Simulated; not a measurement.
# Optical spectrum of PbO (model structure), level by level, part 2 of 2

How far do the settings move the optical read-outs of PbO (model structure)? The cell was made here by substitution or stacking, whether or not such a phase is known.

DFT, PBE, plane-wave PAW, default files, scalar-relativistic, independent-particle optical response without local fields.

So far. Step 4 (Spin-orbit coupling): The static polarisability goes from 2.13 to 2.21 Å, the least direct gap goes from 2.50 to 2.42 eV, the onset goes from 3.43 to 3.36 eV and the strongest peak goes from 4.46 to 4.32 eV, at 10 times the base run's time. Step 5 (Open boundary along the normal): The static polarisability stays at 2.13 Å, the least direct gap stays at 2.50 eV, the onset stays at 3.43 eV and the strongest peak stays at 4.46 eV, at 2.0 times the base run's time.

## (7) Settings drawn wide

A setting or two is moved away from the usual value to see whether the spectrum cares.

File input.yaml:

```yaml
crystal:
  lattice:
    - [4.049035144, 0.0006599935, 0.0]
    - [-0.0006475958, 4.049035146, 0.0]
    - [0.0, 0.0, 17.39]
  atoms:
    - { symbol: Pb, position: [-0.0007487753, 0.0007487753, 0.4312860252] }
    - { symbol: Pb, position: [0.4992512247, 0.5007487753, 0.5687139748] }
    - { symbol: O, position: [0.4992397753, 0.0007602247, 0.5] }
    - { symbol: O, position: [0.9992397753, 0.5007602247, 0.5] }
kpoints:
  mp_grid: { grid: [7, 7, 1] }
scf:
  occupations: { method: fixed }
  n_extra_bands: 1
hamiltonian:
  xc: pbe
  pseudopotentials: { kind: paw }
output:
  optics:
    e_range: [0, 15]
    de: 0.05
    sigma: 0.1
    nscf_kmesh: { grid: [12, 12, 1] }
    bands: { spectra_wanted_up_to: 15 }
```

The run is started by

```
> dft run input.yaml --threads 4 --pin off --max-ram 8192MiB --backend cpu --events-out ev --progress --plain --runs-dir out
```

Numbers of over 12 decimals in the logs are rounded to 6 here.

What it wrote:

```text
[...]
Crystal: 4 atoms, lattice volume = 285.104 Å³
Basis set: ecut = 420 eV, 5587 PW (Γ)
Bands: 21, of which v1, the nominal top of the filled ones, is band 20 counted from 1 (19 counted from 0)
[...]
k-points: 10 of 49
[...]
SCF 1 converged in 9 iterations: F = -24947.090651 eV  dr2 = 2.58e-13
[...]
SCF converged after 9 iterations
Free energy (F): -24947.090651 eV
[...]
Fermi energy:    -1.007064 eV
[...]
(head of the table of spectra)
# eps_inf(xx yy zz) = 2.538384 2.538384 2.229658
# eps_inf_bands = all
# eps_inf_summed_bands(xx yy zz) = 2.478909 2.478909 2.166709
# eps_inf_completed(xx yy zz) = 2.538384 2.538384 2.229658
# k_sum = mesh_cells
# eps2_relative_error = 0.0012
# eps_inf_relative_error = 0.0042
# f_sum_n_eff(xx yy zz) = 21.584615 21.584615 21.115296 of n_electrons = 40.000000
# f_sum_n_eff_momentum_only(xx yy zz) = 15.645561 15.645561 15.417639
# n_bands = 81
# n_bands_set_by = photon_energy
# valid_up_to_ev = 20.920739
# evaluated_top_ev = 41.700000
# all_electron_strengths = true
# band_completion = completed
# lanczos_steps = 8
# wanted_up_to_ev = 15.000000
# change_inside_cells = 0.0008 (estimated)
```

Run time: 14 s. Hardware: 4 threads of Intel Xeon 6975P-C (Granite Rapids), shared host; peak memory 1.5 GiB.

Numbers from this step:

- onset (0.5 % absorbance, or the direct gap if higher): 3.428 eV
- peak absorbance: 14.96 %
- bands summed: 81
- spectra valid up to: 20.92 eV
- program's estimate of the k-sum error in Im epsilon: 0.12 %
- electrons in the f-sum: 21.58

The absorbance of the free sheet has structure finer than the step of the table below, so its rows give means over 0.5 eV, whole bins alone (the curve runs from 0 to 15 eV). Peaks (eV: height): base run 4.15: 14.1, 4.45: 14.9, 5.05: 8.78, 5.60: 10.7, 6.30: 12.4, 7.10: 10.5, 8.35: 7.42; settings drawn wide 4.15: 14.1, 4.45: 14.9, 5.05: 8.78, 5.60: 10.7, 6.30: 12.4, 7.10: 10.5, 8.35: 7.42.

The runs together. Absorbance of the free sheet against photon energy; means over each step:

```csv
photon energy (eV),base run (%),settings drawn wide (%)
2.5,9.9e-5,9.9e-5
3.0,0.0138,0.0138
3.5,3.26,3.26
4.0,11.1,11.1
4.5,10.7,10.7
5.0,7.26,7.26
5.5,8.70,8.70
6.0,9.63,9.63
6.5,10.8,10.8
7.0,9.85,9.85
7.5,7.91,7.91
8.0,4.79,4.79
8.5,5.54,5.54
9.0,3.46,3.46
9.5,5.82,5.82
10.0,5.08,5.08
10.5,5.21,5.21
11.0,4.82,4.82
11.5,3.50,3.50
12.0,3.76,3.76
12.5,3.40,3.40
13.0,3.66,3.66
13.5,3.50,3.50
14.0,4.26,4.26
14.5,4.08,4.08
```

The static polarisability stays at 2.13 Å, the least direct gap stays at 2.50 eV, the onset stays at 3.43 eV and the strongest peak stays at 4.46 eV, at about the same cost.

## (8) Uniaxial strain, x +4.0 %

How does the response follow a deformation of the cell?

input.yaml, the sections that differ from step 7:

```yaml
crystal:
  lattice:
    - [4.2109965498, 0.0006599935, 0.0]
    - [-0.0006734996, 4.049035146, 0.0]
    - [0.0, 0.0, 17.39]
  atoms:
    - { symbol: Pb, position: [-0.0007487753, 0.0007487753, 0.4312860252] }
    - { symbol: Pb, position: [0.4992512247, 0.5007487753, 0.5687139748] }
    - { symbol: O, position: [0.4992397753, 0.0007602247, 0.5] }
    - { symbol: O, position: [0.9992397753, 0.5007602247, 0.5] }
kpoints:
  mp_grid: { grid: [6, 7, 1] }
scf:
  occupations: { method: fixed }
# hamiltonian, output: as in step 7
```

What it wrote:

```text
[...]
Crystal: 4 atoms, lattice volume = 296.508 Å³
Basis set: ecut = 420 eV, 5769 PW (Γ)
Bands: 24, of which v1, the nominal top of the filled ones, is band 20 counted from 1 (19 counted from 0)
[...]
k-points: 22 of 42
[...]
SCF 1 converged in 9 iterations: F = -24947.047629 eV  dr2 = 9.24e-13
[...]
SCF converged after 9 iterations
Free energy (F): -24947.047629 eV
[...]
Fermi energy:    -1.077933 eV
[...]
(head of the table of spectra)
# eps_inf(xx yy zz) = 2.537269 2.567610 2.221145
# eps_inf_bands = all
# eps_inf_summed_bands(xx yy zz) = 2.479236 2.509712 2.160076
# eps_inf_completed(xx yy zz) = 2.537269 2.567610 2.221145
# k_sum = mesh_cells
# eps2_relative_error = 0.0014
# eps_inf_relative_error = 0.0042
# f_sum_n_eff(xx yy zz) = 21.448895 21.484014 21.036504 of n_electrons = 40.000000
# f_sum_n_eff_momentum_only(xx yy zz) = 15.575674 15.662552 15.427726
# n_bands = 83
# n_bands_set_by = photon_energy
# valid_up_to_ev = 20.928296
# evaluated_top_ev = 41.600000
# all_electron_strengths = true
# band_completion = completed
# lanczos_steps = 8
# wanted_up_to_ev = 15.000000
# change_inside_cells = 0.0009 (estimated)
```

Elapsed: 35 s, on 4 threads; peak memory 2.5 GiB; 2.3 min of CPU time.

Read-outs, printed or worked out from the files:

- static polarisability along x: 2.127 Å
- onset (0.5 % absorbance, or the direct gap if higher): 3.216 eV
- strongest absorbance peak: 4.373 eV
- peak absorbance: 13.61 %
- least direct gap on the mesh: 2.363 eV
- bands summed: 83
- spectra valid up to: 20.93 eV
- program's estimate of the k-sum error in Im epsilon: 0.14 %
- electrons in the f-sum: 21.45

The atoms keep their fractional positions in the strained cell; they aren't relaxed.

The static polarisability stays at 2.13 Å, the least direct gap goes from 2.50 to 2.36 eV, the onset goes from 3.43 to 3.22 eV and the strongest peak goes from 4.46 to 4.37 eV, at 2.6 times the base run's time.

## (9) The ladder

Missteps, static runs and runs along another axis are left out of this table.

Times are for 4 threads of Intel Xeon 6975P-C (Granite Rapids), shared host. Results by setting:

```csv
no.,run,static polarisability along x (Å),"onset (0.5 % absorbance, or the direct gap if higher) (eV)",least direct gap on the mesh (eV),strongest absorbance peak (eV),time,memory (GiB)
1,spectrum,2.129,3.428,2.501,4.456,14 s,1.5
2,spin-orbit coupling,2.210,3.355,2.422,4.316,2.4 min,3.2
3,open boundary along the normal,2.129,3.429,2.501,4.456,28 s,2.2
4,settings drawn wide,2.129,3.428,2.501,4.456,14 s,1.5
5,"uniaxial strain, x +4.0 %",2.127,3.216,2.363,4.373,35 s,2.5
```

## (10) What came out

```
static polarisability along x                         : 2.13 Å
onset (0.5 % absorbance, or the direct gap if higher) : 3.43 eV
strongest absorbance peak                             : 4.46 eV
peak absorbance                                       : 15.0 %
```

What this shows: The static polarisability, missteps apart, moves most in “spin-orbit coupling” (+4 %). It changes by under 1 % in “uniaxial strain, x +4.0 %”, “open boundary along the normal” and “settings drawn wide”. The absorbance passes 0.5 % only at 3.43 eV, 0.93 eV above the least direct gap: the lowest transitions are weak or forbidden for this polarisation, or few states take part. Across the runs of step 9 the static polarisability along x runs from 2.13 Å (uniaxial strain, x +4.0 %) to 2.21 Å (spin-orbit coupling), while the wall time spans a factor of 10. Excitons and phonon-assisted transitions are missing, and so are local fields; PBE gaps are as a rule too small, which pulls the onset down and the polarisability up, while the missing spin-orbit coupling works the other way with such heavy atoms. In the base run ε includes the program's bounded estimate of what the bands above those summed add. Spin-orbit coupling is left out of the base run although heavy atoms are present. In the base run the cell is 17.4 Å high, and the in-plane polarisability is (ε − 1) times that height over 4π; a run in another cell uses its own height.

[Logs are printed without paths, hosts, clocks, repeated set-up lines and the standing remarks that a program may print on its own settings, such as how far it seeks lower states.]

[Hosts, paths, dates, database ids (printed as entryN), source tags and the programs' standing remarks are cut or masked in the printed files.]
